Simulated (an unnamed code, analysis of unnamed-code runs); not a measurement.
# V_O (F centre) (0) in a 64-atom cell of MgO (Fm-3m), part 2 of 2

Aim: the structure, spin and electronic states of V_O (F centre) in MgO (Fm-3m) with charge 0. The model is a cell of 64 host atoms with 1 O taken out.

unnamed code; plane-wave PAW DFT, PBE; relaxation and single points of a defect supercell.

So far: Set-up; Geometry, PBE.

### Step 3. Single point on the relaxed structure

Level of this step: plane-wave PAW DFT, PBE; single point of a neutral defect supercell on the structure relaxed with PBE (unnamed code).

This run also reports how far each state near the gap is spread.

Contents of q0.point/input.yaml:

```yaml
crystal:
  checkpoint: "../q0.relax_smeared.run"
  host: checkpoint
basis:
  ecutwfc: 420
  xc_grid: 2
hamiltonian:
  xc: pbe
kpoints:
  mp_grid: { grid: [1, 1, 1] }
scf:
  occupations: { method: fermi_dirac, width: 0.01 }
  max_iter: 60
output:
  forces: true
  eigenvalues: true
  charged_corrections:
    epsilon: 3.24
    static_epsilon: 11.19
    defect_position: [0.25, 0.5, 0.5]
  eigenstates: { localisation: true }
  populations: true
  band_densities: [{ bands: [v1, v1] }, { bands: [c1, c1] }]
  write_density: true
  write_potential: true
  volumetric_format: npy
  elf: true
checkpoint:
  read: "../q0.relax_smeared.run"
  write: "../q0.point.run"
  compress: false
  write_wavefunctions: false
  write_every: 100000
```

The run is started by

```bash
$ dft run input.yaml --threads 4 --pin off --max-ram 7536MiB --backend cpu --events-out ev --progress --plain --runs-dir out
```

Numbers of over 12 decimals in the logs are rounded to 6 here.

The log of the run:

```text
[...]
Warning: the atoms were moved onto the symmetric positions of the space group found under crystal.symmetry.tolerance 1.0e-5 (fractional; [...]
Warning: checkpoint.read: the run can stay near the saved state's solution: 55 site(s) moved relative to the saved geometry (max |Δs| = 7.335e-6 fractional); [...]
crystal.checkpoint: the structure is that of <dir>, a `relax` run, at its step 5: its result, under pbe at a charge of 0 e; 63 atoms read, 0 with a starting moment; crystal.structure_sha256 for this input is
[...]
Crystal: 63 atoms, lattice volume = 615.731 Å³
Basis set: ecut = 420 eV, 12053 PW (Γ), exchange–correlation on 120×120×120 points (8 copies of the dense FFT grid, shifted against one another)
Bands: 316, of which v1, the nominal top of the filled ones, is band 253 counted from 1 (252 counted from 0)
Symmetry: 48 space group operations
[...]
k-points: 1
[...]
iter 1 solved again at ethr=5.85e-9 eV; its pass at ethr=3.10e-3 eV (dr2=2.96e-5 eV) is discarded
[...]
SCF iter   4: F=-79240.704912 eV  HF=-79240.704912 eV  |F-HF|=2.97e-8  |Δ(HF+E_count)|=   2.39e-8  Δρ=6.53e-6  dr2=7.61e-8  ethr=1.98e-11  ⟨swp⟩=10.0  Hψ=1649  notcnv=0
SCF 1 converged in 4 iterations: F = -79240.704912 eV  dr2 = 7.61e-8
[...]
SCF converged after 4 iterations
Free energy (F): -79240.704912 eV
[...]
Internal energy: -79240.704912 eV  (E = F + TS)
E sigma→0 (E₀):  -79240.704912 eV
Fermi energy:    11.261634 eV
[...]
--- Forces (eV/Å), atoms counted from 1 ---
  atom   1  Mg     0.00021627    -0.00000000    -0.00000000
  atom   2  Mg    -0.00003370    -0.00003370    -0.00003370
  [... 9 atoms left out ...]
  atom  12  Mg     0.00000000     0.00063493     0.00000000
  [... 3 atoms left out ...]
  atom  16  O     -0.00000000    -0.00068982     0.00068982
  [... 2 atoms left out ...]
  atom  19  Mg     0.00000000    -0.00000000     0.00063493
  [... 5 atoms left out ...]
  atom  25  Mg     0.00063493     0.00000000    -0.00000000
  [... 1 atom left out ...]
  atom  27  Mg     0.00000000    -0.00000000    -0.00063493
  atom  28  Mg     0.00000000    -0.00063493    -0.00000000
  [... 16 atoms left out ...]
  atom  45  O      0.00068982    -0.00068982     0.00000000
  [... 6 atoms left out ...]
  atom  52  O      0.00068982    -0.00000000    -0.00068982
  [... 3 atoms left out ...]
  atom  56  Mg    -0.00063493     0.00000000     0.00000000
  [... 3 atoms left out ...]
  atom  60  O      0.00068982     0.00000000     0.00068982
  [... 3 atoms left out ...]
  max |Σ_I F_I| component: 8.81e-19 eV/Å
--- Band table (eV) ---
[...]
--- Löwdin populations: 63 sites ---
  site symbol       q [e]
     0     Mg      8.4741
     1     Mg      8.4688
  [... 9 atoms left out ...]
    11     Mg      8.6084
  [... 3 atoms left out ...]
    15      O      7.3918
  [... 2 atoms left out ...]
    18     Mg      8.6084
  [... 5 atoms left out ...]
    24     Mg      8.6084
  [... 1 atom left out ...]
    26     Mg      8.6084
    27     Mg      8.6084
  [... 16 atoms left out ...]
    44      O      7.3918
  [... 6 atoms left out ...]
    51      O      7.3918
  [... 3 atoms left out ...]
    55     Mg      8.6084
  [... 3 atoms left out ...]
    59      O      7.3918
  [... 3 atoms left out ...]
  spilling = 0.009983 (of n_electrons = 506.000000)
--- Band densities, each state counted as filled ---
  window                                       electrons  max residual (eV)  cut levels
  bands: [v1, v1]                               2.000000            5.3e-10           0
  bands: [c1, c1]                               2.000000             5.1e-5           0
```

The job ended after 2.2 s (4 threads of AMD EPYC 9R45, shared host; peak memory 0.87 GiB).

From eigenstates.tsv, first k-point; energies on the run's zero. The participation number counts the atoms that a state is spread over, of 63; bands count from 0.

```
spin  band  energy (eV)  occupation  participation  largest share on  share
both   247        7.053        2.00           19.7               O13   0.09
both   248        7.053        2.00           20.5                O5   0.08
both   249        7.609        2.00           33.3                O7   0.04
both   250        7.609        2.00           33.3               O54   0.04
both   251        7.609        2.00           33.3               O46   0.04
both   252        9.883        2.00           14.2              Mg12   0.10
both   253       12.640        0.00           61.3               O38   0.02
both   254       14.252        0.00           14.4              Mg25   0.16
both   255       14.252        0.00           14.5              Mg19   0.16
both   256       14.252        0.00           13.5              Mg12   0.17
both   257       15.393        0.00           51.0                O6   0.03
```

Under PBE at the zone centre alone, the highest filled state is spread over 14 of 63 atoms, and the lowest empty one, 2.76 eV above it, is spread over 61 of 63 atoms.

Valence electrons by atom (Löwdin), nearest atoms first, with the excess over far atoms of the same element, which can also hold differences between inequivalent host sites (the log counts sites from 0):

| atom | distance from the centre (Å) | electrons | excess |
| --- | --- | --- | --- |
| Mg56 | 2.15 | 8.608 | 0.137 |
| Mg12 | 2.15 | 8.608 | 0.137 |
| Mg27 | 2.15 | 8.608 | 0.137 |
| Mg19 | 2.16 | 8.608 | 0.137 |
| Mg28 | 2.16 | 8.608 | 0.137 |
| Mg25 | 2.16 | 8.608 | 0.137 |
| O45 | 3.00 | 7.392 | 0.006 |
| O60 | 3.00 | 7.392 | 0.006 |

Smooth density of the highest filled band in the ac plane at fractional y = 0.500, through the centre, with atoms of Mg and O within 0.45 Å of it.

Values in Å⁻³, 13 rows by 16 columns, each cell a mean:
```
0.00 0.00 0.00 0.00 0.00 0.00 0.00 0.00 0.00 0.00 0.00 0.00 0.00 0.00 0.00 0.00
0.00 0.00 0.00 0.00 0.00 0.00 0.00 0.00 0.00 0.01 0.00 0.00 0.00 0.00 0.00 0.01
0.01 0.00 0.00 0.00 0.01 0.00 0.00 0.01 0.02 0.01 0.00 0.00 0.00 0.00 0.01 0.02
0.07 0.01 0.00 0.01 0.01 0.01 0.00 0.06 0.03 0.00 0.00 0.00 0.00 0.00 0.00 0.01
0.00 0.01 0.03 0.06 0.06 0.04 0.01 0.00 0.00 0.00 0.00 0.00 0.00 0.00 0.00 0.00
0.01 0.03 0.08 0.11 0.11 0.09 0.05 0.01 0.00 0.00 0.00 0.00 0.00 0.00 0.00 0.00
0.01 0.04 0.09 0.12 0.12 0.11 0.06 0.01 0.01 0.00 0.00 0.00 0.00 0.00 0.00 0.01
0.00 0.02 0.06 0.10 0.10 0.08 0.04 0.01 0.00 0.00 0.00 0.00 0.00 0.00 0.00 0.00
0.02 0.01 0.02 0.04 0.04 0.03 0.01 0.01 0.01 0.00 0.00 0.00 0.00 0.00 0.00 0.00
0.07 0.01 0.00 0.01 0.01 0.00 0.00 0.06 0.03 0.00 0.00 0.00 0.00 0.00 0.00 0.01
0.00 0.00 0.00 0.00 0.00 0.00 0.00 0.00 0.01 0.01 0.00 0.00 0.00 0.00 0.01 0.01
0.00 0.00 0.00 0.00 0.00 0.00 0.00 0.00 0.00 0.00 0.00 0.00 0.00 0.00 0.00 0.00
0.00 0.00 0.00 0.00 0.00 0.00 0.00 0.00 0.00 0.00 0.00 0.00 0.01 0.00 0.00 0.00
```
Columns run along a (8.5 Å), rows up along c (8.5 Å). Atoms in or near the plane, at fractional coordinates: Mg at (0.00, 0.00), Mg at (0.25, 0.25), O at (0.00, 0.25), O at (0.25, 0.00), Mg at (0.00, 0.50), Mg at (0.25, 0.75), O at (0.00, 0.75), Mg at (0.50, 0.00), Mg at (0.75, 0.25), O at (0.50, 0.25), O at (0.75, 0.00), Mg at (0.50, 0.50), Mg at (0.75, 0.75), O at (0.50, 0.75) and more.

Smooth density of the lowest empty band in the ac plane at fractional y = 0.500, through the centre, with atoms of Mg and O within 0.45 Å of it.

Values in units of 1e-2 Å⁻³, 13 rows by 16 columns, each cell a mean:
```
0.2 0.3 0.1 1.0 1.5 0.2 0.3 0.2 0.2 0.1 0.1 0.6 1.0 0.1 0.1 0.1
0.1 0.3 0.4 0.1 0.1 0.3 0.4 0.1 0.1 0.1 0.1 0.1 0.1 0.1 0.1 0.1
1.8 0.1 0.3 0.2 0.3 0.3 0.2 0.6 3.9 0.7 0.1 0.1 0.2 0.1 0.2 3.2
0.3 0.0 0.0 0.1 0.0 0.1 0.0 0.1 1.5 0.4 0.2 0.2 0.3 0.2 0.1 1.5
0.0 0.0 0.3 0.8 0.9 0.5 0.1 0.0 0.1 0.3 0.4 0.3 0.2 0.4 0.3 0.2
0.1 0.3 1.1 1.9 2.0 1.4 0.6 0.1 0.2 0.3 0.2 0.5 0.8 0.1 0.3 0.2
0.0 0.5 1.5 2.3 2.4 1.8 0.8 0.0 0.3 0.2 0.1 2.0 3.1 0.3 0.1 0.3
0.1 0.2 0.9 1.6 1.7 1.2 0.4 0.0 0.2 0.3 0.2 0.2 0.3 0.2 0.3 0.2
0.0 0.0 0.2 0.5 0.5 0.3 0.0 0.0 0.1 0.2 0.4 0.3 0.3 0.4 0.2 0.1
1.1 0.0 0.1 0.1 0.1 0.1 0.1 0.3 3.4 0.7 0.1 0.2 0.3 0.1 0.2 3.1
1.1 0.1 0.3 0.2 0.2 0.3 0.2 0.4 2.1 0.4 0.1 0.1 0.1 0.1 0.1 1.7
0.1 0.4 0.3 0.1 0.1 0.2 0.4 0.2 0.1 0.1 0.1 0.1 0.1 0.1 0.1 0.1
0.3 0.3 0.1 1.6 2.6 0.3 0.3 0.2 0.2 0.1 0.1 1.0 1.6 0.2 0.1 0.2
```
Columns run along a (8.5 Å), rows up along c (8.5 Å). Atoms in or near the plane, at fractional coordinates: Mg at (0.00, 0.00), Mg at (0.25, 0.25), O at (0.00, 0.25), O at (0.25, 0.00), Mg at (0.00, 0.50), Mg at (0.25, 0.75), O at (0.00, 0.75), Mg at (0.50, 0.00), Mg at (0.75, 0.25), O at (0.50, 0.25), O at (0.75, 0.00), Mg at (0.50, 0.50), Mg at (0.75, 0.75), O at (0.50, 0.75) and more.

Electrostatic potential energy in the ac plane at fractional y = 0.500, through the centre, with atoms of Mg and O within 0.45 Å of it. With pseudopotentials it is smooth inside the atoms' cores, unlike the true potential.

Values in eV, 13 rows by 16 columns, each cell a mean:
```
-37  -3   9 -12 -20   5   4 -26 -37  -3   8 -12 -20   5   4 -26
  6   9   9   6   5   8  10   7   6   9  10   6   5   9  10   7
-22   4   4 -31 -42  -5   8 -14 -22   4   3 -29 -40  -4   8 -14
-30   1   3 -37 -49  -7   7 -21 -30   1   2 -37 -51  -7   7 -20
  5  10   9   4   2   8  10   7   5  10   9   4   2   7  10   7
-23   1  10  12  12  11   6 -15 -25  -1   9  -5 -11   7   5 -17
-58  -9  10  12  12  11   2 -43 -61 -12   6 -25 -36  -1   0 -47
 -7   5  10  11  11  11   8  -3  -8   4  10   4   0  10   7  -4
 -1  10   8  -4  -8   5  10   3  -1   9   7  -5 -10   4  10   3
-36  -1   2 -46 -59 -11   6 -26 -35  -2   1 -46 -60 -10   6 -26
 -9   8   6 -16 -24   0  10  -3  -9   8   6 -14 -22   1   9  -3
  0   7  10   6   4  10   9   2   0   7  10   7   5  10   9   2
-52  -8   7 -22 -31   0   2 -39 -53  -8   7 -22 -32   1   2 -40
```
Columns run along a (8.5 Å; values clipped at the 3rd and 97th percentile), rows up along c (8.5 Å). Atoms in or near the plane, at fractional coordinates: Mg at (0.00, 0.00), Mg at (0.25, 0.25), O at (0.00, 0.25), O at (0.25, 0.00), Mg at (0.00, 0.50), Mg at (0.25, 0.75), O at (0.00, 0.75), Mg at (0.50, 0.00), Mg at (0.75, 0.25), O at (0.50, 0.25), O at (0.75, 0.00), Mg at (0.50, 0.50), Mg at (0.75, 0.75), O at (0.50, 0.75) and more.

From the caveats of place-levels on the PBE run of this state at the zone centre alone, each cut to its opening words:

- charge 0: its only k-point is the zone centre, where a defect's energies can be off by tenths of an eV or more

### Step 4. What came out

| Item | Value |
| --- | --- |
| charge | 0 |
| total moment | none, the run has no spin polarisation |
| energy gained in the first finished relaxation of this state as set up | 0.91 eV, from the randomly displaced start |
| largest displacement from the ideal sites | 0.03 Å |
| atoms nearest to the centre | Mg 2.15, Mg 2.15, Mg 2.15, Mg 2.16, Mg 2.16, Mg 2.16 Å |
| highest filled state at the first k-point | spread over 14 of 63 atoms |
| lowest empty state at the first k-point | 2.76 eV above it, spread over 61 of 63 atoms |

In words: At charge 0 the cell relaxes by 0.91 eV from its start (a figure that depends in part on that start) in its first finished relaxation; after the last one (PBE) atoms stand up to 0.03 Å from the ideal sites; at the first k-point the highest filled state is spread over 14 of 63 atoms and the lowest empty one lies 2.76 eV above it. place-levels (PBE) holds charge 0 at 0 μB, and puts (+1/0) at 2.34 eV above the valence top, with a gap of 4.45 eV. The energy fell by 0.915 eV from the randomly displaced start; against the sites as typed, Mg27 ends farthest off, by 0.03 Å, once the mean shift is taken out. Keep in mind: sampling at the zone centre alone can move energies of charged and open-shell states by tenths of an eV or more in cells of this size; the images are only 8.5 Å apart; PBE makes the gap too small and tends to spread out bound carriers.

[Logs are printed without paths, hosts, clocks, repeated set-up lines and the standing remarks that a program may print on its own settings, such as how far it seeks lower states.]

[Hosts, paths, dates, database ids (printed as entryN), source tags and the programs' standing remarks are cut or masked in the printed files.]

[A defect's name tells the site on which it was built; relaxed atoms can leave that site.]

[For some hosts the program warned that the k-mesh of the response run may be too coarse for force constants and the static dielectric constant; such warnings are not shown here.]
